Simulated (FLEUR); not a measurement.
# Collinear magnetic orders of MnRh with FLEUR, part 3 of 3

Does MnRh prefer parallel or opposed moments?

FLEUR MaX-R8.1; PBE; all-electron FLAPW, Dirac cores, scalar-relativistic bands.

So far. Step 5 (Order 4, typed as antiferro q=(0,0,1/2) +-): It lies 104 meV a seeded atom over the first start, and its largest moment is 3.65 μB against 3.54 μB. Step 6 (Run 5 (no spin polarisation)): It lies 1290 meV a seeded atom over the first start.

## Step 8: Spin–orbit coupling, moments along [001]

Level of this step: PBE; all-electron FLAPW, Dirac cores, scalar-relativistic bands with spin-orbit coupling (FLEUR).

Spin–orbit coupling ties the spins to the lattice and lets orbital moments form.

A new self-consistent run of the start ferro +, with the moments along z.

inp.xml

```
<?xml version="1.0" encoding="UTF-8" standalone="no"?>
<fleurInput fleurInputVersion="0.39">
   <comment>
      MnRh
   </comment>
   <calculationSetup>
      <cutoffs Kmax="3.6" Gmax="10.8" GmaxXC="10.8" numbands="70"/>
      <scfLoop itmax="90" minDistance="0.00001" maxIterBroyd="15" imix="Anderson" alpha="0.05" precondParam="0.0" spinf="2.0" sdNocoIR="T"/>
      <coreElectrons ctail="T" frcor="F" kcrel="0" coretail_lmax="0"/>
      <xcFunctional name="pbe" relativisticCorrections="F"/>
      <magnetism jspins="2"/>
      <soc l_soc="T" theta="0.0" phi="0.0" spav="F"/>
      <expertModes spex="0" secvar="F"/>
      <geometryOptimization l_f="F" forcealpha="1.0" forcemix="BFGS" epsdisp="0.00001" epsforce="0.00001"/>
      <ldaU l_linMix="F" mixParam="0.05" spinf="1.0"/>
   </calculationSetup>
   <cell>
      <bzIntegration valenceElectrons="30.0" mode="hist" fermiSmearingEnergy="0.00110248">
         <kPointListSelection listName="default-1"/>
         <xi:include xmlns:xi="http://www.w3.org/2001/XInclude" href="kpts.xml"> </xi:include>
      </bzIntegration>
      <xi:include xmlns:xi="http://www.w3.org/2001/XInclude" href="sym.xml"> </xi:include>
      <bulkLattice scale="1.0">
         <bravaisMatrix>
            <row-1>    5.7523263232824000     0.0000000000000000     0.0000000000000000</row-1>
            <row-2>    0.0000000000000000     5.7523263232824000     0.0000000000000000</row-2>
            <row-3>    0.0000000000000000     0.0000000000000000     5.7523263232824000</row-3>
         </bravaisMatrix>
      </bulkLattice>
   </cell>
   <atomSpecies>
      <species name="Manganese 3.500" element="Mn" atomicNumber="25">
         <mtSphere radius="2.43" gridPoints="803" logIncrement="0.015"/>
         <atomicCutoffs lmax="10" lnonsphr="8"/>
         <electronConfig flipSpins="F">
            <coreConfig>(1s1/2) (2s1/2) (2p1/2) (2p3/2)</coreConfig>
            <valenceConfig>(3s1/2) (3p1/2) (3p3/2) (4s1/2) (3d3/2) (3d5/2)</valenceConfig>
            <stateOccupation state="(3d3/2)" spinUp="1.25" spinDown="0.75"/>
            <stateOccupation state="(3d5/2)" spinUp="3.0" spinDown="0.0"/>
         </electronConfig>
         <energyParameters s="4" p="4" d="3" f="4"/>
         <lo type="SCLO" l="0" n="3" eDeriv="0"/>
         <lo type="SCLO" l="1" n="3" eDeriv="0"/>
      </species>
      <species name="Rhodium (Rh)" element="Rh" atomicNumber="45">
         <mtSphere radius="2.43" gridPoints="803" logIncrement="0.016"/>
         <atomicCutoffs lmax="10" lnonsphr="8"/>
         <electronConfig flipSpins="F">
            <coreConfig>(1s1/2) (2s1/2) (2p1/2) (2p3/2) (3s1/2) (3p1/2) (3p3/2) (4s1/2) (3d3/2) (3d5/2)</coreConfig>
            <valenceConfig>(4p1/2) (4p3/2) (5s1/2) (4d3/2) (4d5/2)</valenceConfig>
            <stateOccupation state="(5s1/2)" spinUp="0.500000" spinDown="0.500000"/>
            <stateOccupation state="(4d3/2)" spinUp="1.600000" spinDown="1.600000"/>
            <stateOccupation state="(4d5/2)" spinUp="2.400000" spinDown="2.400000"/>
         </electronConfig>
         <energyParameters s="5" p="5" d="4" f="4"/>
         <lo type="SCLO" l="1" n="4" eDeriv="0"/>
      </species>
   </atomSpecies>
   <atomGroups>
      <atomGroup species="Manganese 3.500">
         <relPos label="                   1">.0000000000 .0000000000 .0000000000</relPos>
         <force calculate="T" relaxXYZ="TTT"/>
      </atomGroup>
      <atomGroup species="Rhodium (Rh)">
         <relPos label="                   2">1.000/2.000 1.000/2.000 1.000/2.000</relPos>
         <force calculate="T" relaxXYZ="TTT"/>
      </atomGroup>
   </atomGroups>
   <output dos="F" band="F" slice="F">
      <bandDOS minEnergy="-.5*Htr" maxEnergy="0.5*Htr" sigma="0.015" storeEVData="T"/>
      <plotting iplot="0" polar="F">
         <plot TwoD="T" vec1="  1.0  0.0  0.0" vec2="  0.0  1.0  0.0" vec3="  0.0  0.0  1.0" zero="  0.0  0.0  0.0" file="plot"/>
      </plotting>
      <moessbauerParams electricFieldGradient="F" isomerShift="F" coreHyperfine="F" valenceHyperfine="F"/>
   </output>
</fleurInput>
```

crystal.txt

```
MnRh
&input film=F cartesian=F /
3.04400000000  0.00000000000  0.00000000000
0.00000000000  3.04400000000  0.00000000000
0.00000000000  0.00000000000  3.04400000000
1.8897261246
1.0 1.0 1.0

2
25 0.00000000000  0.00000000000  0.00000000000 : 3.500
45 0.50000000000  0.50000000000  0.50000000000

&soc 0.0000000 0.0000000 /
&kpt div1=10 div2=10 div3=10 gamma=T /
```

Started as:

```
$ OMP_NUM_THREADS=1 inpgen -f crystal.txt > inpgen.log  # inp.xml is then edited as shown
$ OMP_NUM_THREADS=1 mpirun -n 4 fleur_MPI > fleur.log
```

The log of the run:

```text
[banner, memory and clock lines left out]
Welcome to FLEUR        (www.flapw.de)
      MaX-Release 8.1          (www.max-centre.eu)

 ========== k-point set info ==========
 Selected k-point list: default-1
 k-point list type: mesh
 0 x 0 x 0
 Number of k points: 164

 [... set-up left out ...]
 Iteration:     1   Distance:      26.63093768 me/bohr^3
 Iteration:     2   Distance:      14.64837810 me/bohr^3
 Iteration:     3   Distance:       9.23368139 me/bohr^3
 Iteration:     4   Distance:       8.38664364 me/bohr^3
 Iteration:     5   Distance:       7.91906208 me/bohr^3
 Iteration:     6   Distance:       2.94770285 me/bohr^3
 Iteration:     7   Distance:       1.03756484 me/bohr^3
 Iteration:     8   Distance:       1.00171815 me/bohr^3
 Iteration:     9   Distance:       0.40313472 me/bohr^3
 Iteration:    10   Distance:       0.40661983 me/bohr^3
 Iteration:    11   Distance:       0.10412065 me/bohr^3
 Iteration:    12   Distance:       0.11851319 me/bohr^3
 Iteration:    13   Distance:       0.02582020 me/bohr^3
 Iteration:    14   Distance:       0.02123890 me/bohr^3
[... lines left out ...]
 Iteration:    19   Distance:       0.00059875 me/bohr^3
 Iteration:    20   Distance:       0.00018412 me/bohr^3
 Iteration:    21   Distance:       0.00018086 me/bohr^3
 Iteration:    22   Distance:       0.00005668 me/bohr^3
 Iteration:    23   Distance:       0.00001725 me/bohr^3
 Iteration:    24   Distance:       0.00001408 me/bohr^3
 Iteration:    25   Distance:       0.00000490 me/bohr^3

 ********************************************************************
 Run finished successfully
 Stop message:
   all done
 ********************************************************************

--- out.xml (last complete iteration) ---
<iteration numberForCurrentRun="   25" overallNumber="   25">
         [... left out ...]
         <bandgap value="0.0000000000" units="eV"/>
         <sumValenceSingleParticleEnergies value="-16.7174218530" units="Htr"/>
         <FermiEnergy value="0.3785700995" units="Htr"/>
         [... left out ...]
         <magneticMomentsInMTSpheres units="muBohr">
            <globalMagMoment atomType="1" vec="0.00000   0.00000   3.53877"/>
            <globalMagMoment atomType="2" vec="0.00000   0.00000   0.54925"/>
         </magneticMomentsInMTSpheres>
         <orbitalMomentsInMTSpheres units="muBohr">
            <globalMagMoment atomType="1" vec="0.00000   0.00000   0.02324"/>
            <globalMagMoment atomType="2" vec="0.00000   0.00000   0.00580"/>
         </orbitalMomentsInMTSpheres>
         [... left out ...]
         <totalEnergy value="    -5943.9419549405" units="Htr">
            <sumOfEigenvalues value="    -3525.4054803634">
               <coreElectrons value="-3508.6880585105"/>
               <valenceElectrons value="-16.7174218530"/>
            </sumOfEigenvalues>
         [... left out ...]
            <freeEnergy value="-5943.9420946057"/>
            <extrapolationTo0K value="-5943.9420247731"/>
         </totalEnergy>
         <densityConvergence units="me/bohr^3">
            <chargeDensity spin="1" distance="0.0000016778"/>
            <chargeDensity spin="2" distance="0.0000035457"/>
            <overallChargeDensity distance="0.0000026088"/>
            <spinDensity distance="0.0000048957"/>
         </densityConvergence>
      </iteration>
```

It took 79 s on 4 MPI ranks of Intel Xeon 6975P-C (Granite Rapids), shared host; peak memory 0.43 GiB.

Read from the output:

```
free energy                                                       : -161742.9042 eV
program's band gap on this mesh (in a metal only a level spacing) : 0 eV
magnetization                                                     : 4.115 μB
final state                                                       : ferromagnetic
largest moment                                                    : 3.539 μB
orbital moment along the spin                                     : 0.02324 μB
```

Orbital moment in the sphere, along the spin axis by atom:

| atom | orbital moment in the sphere, along the spin axis (μB) |
| --- | --- |
| Mn1 | 0.0232 |
| Rh2 | 0.0058 |

## Step 9: Spin–orbit coupling, moments along [111]

A second axis gives the anisotropy from total energies, the dearer way.

A new self-consistent run of the start ferro +; the cell is turned so that this axis lies along z.

Changes to inp.xml since step 8:

```diff
@@ -24,5 +24,5 @@
          <bravaisMatrix>
-            <row-1>    5.7523263232824000     0.0000000000000000     0.0000000000000000</row-1>
-            <row-2>    0.0000000000000000     5.7523263232824000     0.0000000000000000</row-2>
-            <row-3>    0.0000000000000000     0.0000000000000000     5.7523263232824000</row-3>
+            <row-1>    4.5367167362528820    -1.2156095857634008     3.3211071504894814</row-1>
+            <row-2>   -1.2156095857634008     4.5367167362528820     3.3211071504894814</row-2>
+            <row-3>   -3.3211071504894814    -3.3211071504894814     3.3211071504894814</row-3>
          </bravaisMatrix>
```

crystal.txt

```
MnRh
&input film=F cartesian=F /
2.40072710918  -0.64327289015  1.75745421903
-0.64327289015  2.40072710918  1.75745421903
-1.75745421903  -1.75745421903  1.75745421903
1.8897261246
1.0 1.0 1.0

2
25 0.00000000000  0.00000000000  0.00000000000 : 3.500
45 0.50000000000  0.50000000000  0.50000000000

&soc 0.0000000 0.0000000 /
&kpt div1=10 div2=10 div3=10 gamma=T /
```

The log of the run:

```text
[banner, memory and clock lines left out]
Welcome to FLEUR        (www.flapw.de)
      MaX-Release 8.1          (www.max-centre.eu)

 ========== k-point set info ==========
 Selected k-point list: default-1
 k-point list type: mesh
 10 x 10 x 10
 Number of k points: 172

 [... set-up left out ...]
 Iteration:     1   Distance:      26.63195146 me/bohr^3
 Iteration:     2   Distance:      14.64857571 me/bohr^3
 Iteration:     3   Distance:       9.23310478 me/bohr^3
 Iteration:     4   Distance:       8.38720680 me/bohr^3
 Iteration:     5   Distance:       7.91894064 me/bohr^3
[...]
<sumOfEigenvalues value="    -3525.4054073871">
               <coreElectrons value="-3508.6879997338"/>
               <valenceElectrons value="-16.7174076533"/>
            </sumOfEigenvalues>
         [... left out ...]
            <freeEnergy value="-5943.9420946199"/>
            <extrapolationTo0K value="-5943.9420251548"/>
         </totalEnergy>
         <densityConvergence units="me/bohr^3">
            <chargeDensity spin="1" distance="0.0000030010"/>
            <chargeDensity spin="2" distance="0.0000076756"/>
            <overallChargeDensity distance="0.0000065808"/>
            <spinDensity distance="0.0000096195"/>
         </densityConvergence>
      </iteration>
```

The job ended after 84 s (4 MPI ranks; peak memory 0.43 GiB; 5.6 min of CPU time).

Read from the output:

```
free energy                                                       : -161742.9042 eV
program's band gap on this mesh (in a metal only a level spacing) : 0 eV
magnetization                                                     : 4.115 μB
final state                                                       : ferromagnetic
largest moment                                                    : 3.539 μB
orbital moment along the spin                                     : 0.02291 μB
```

Orbital moment in the sphere, along the spin axis by atom:

| atom | orbital moment in the sphere, along the spin axis (μB) |
| --- | --- |
| Mn1 | 0.0229 |
| Rh2 | 0.0058 |

## Step 10: Self-consistent anisotropy

Spin orbit runs, by row:

| axis | state | energy less the first axis' (meV a primitive cell) | largest spin moment (μB) | its orbital moment along the spin (μB) | CPU time (s) |
| --- | --- | --- | --- | --- | --- |
| [001] | ferromagnetic | 0 | 3.539 | 0.02324 | 313.8 |
| [111] | ferromagnetic | -3.86e-4 | 3.539 | 0.02291 | 336 |

## Step 11: Summary of results

```
lowest state found                                                          : ferromagnetic (typed ferro +)
largest site spin moment                                                    : 3.54 μB
next finished state                                                         : antiferromagnetic, 17.5 meV a seeded atom higher
energy gained by spin polarisation                                          : 1290 meV a seeded atom
orbital moment on the atom of largest spin, along its spin (spin–orbit run) : 0.0232 μB
```

In words: The lowest state found is ferromagnetic, reached from the start ferro +, with moments up to 3.54 μB. The next finished state costs 17 meV a seeded atom. Forming the largest moments gains far more than ordering them, so they should outlast the ordering temperature. On the atom of largest spin the orbital moment is almost quenched. The self-consistent energies of the axes differ by less than this mesh resolves. Only 5 starts were tried; other patterns of signs, canted and longer-period orders were not.

[Logs and program files are shortened in this print: banners, set-up blocks, solver, clock and traceback lines can be left out without a mark of their own.]

[Logs are printed without paths, hosts, clocks, repeated set-up lines and the standing remarks that a program may print on its own settings, such as how far it seeks lower states.]

[Hosts, paths, dates, database ids (printed as entryN), source tags and the programs' standing remarks are cut or masked in the printed files.]

[Where a cell is said to come from a database of computed structures, the database is the Materials Project.]
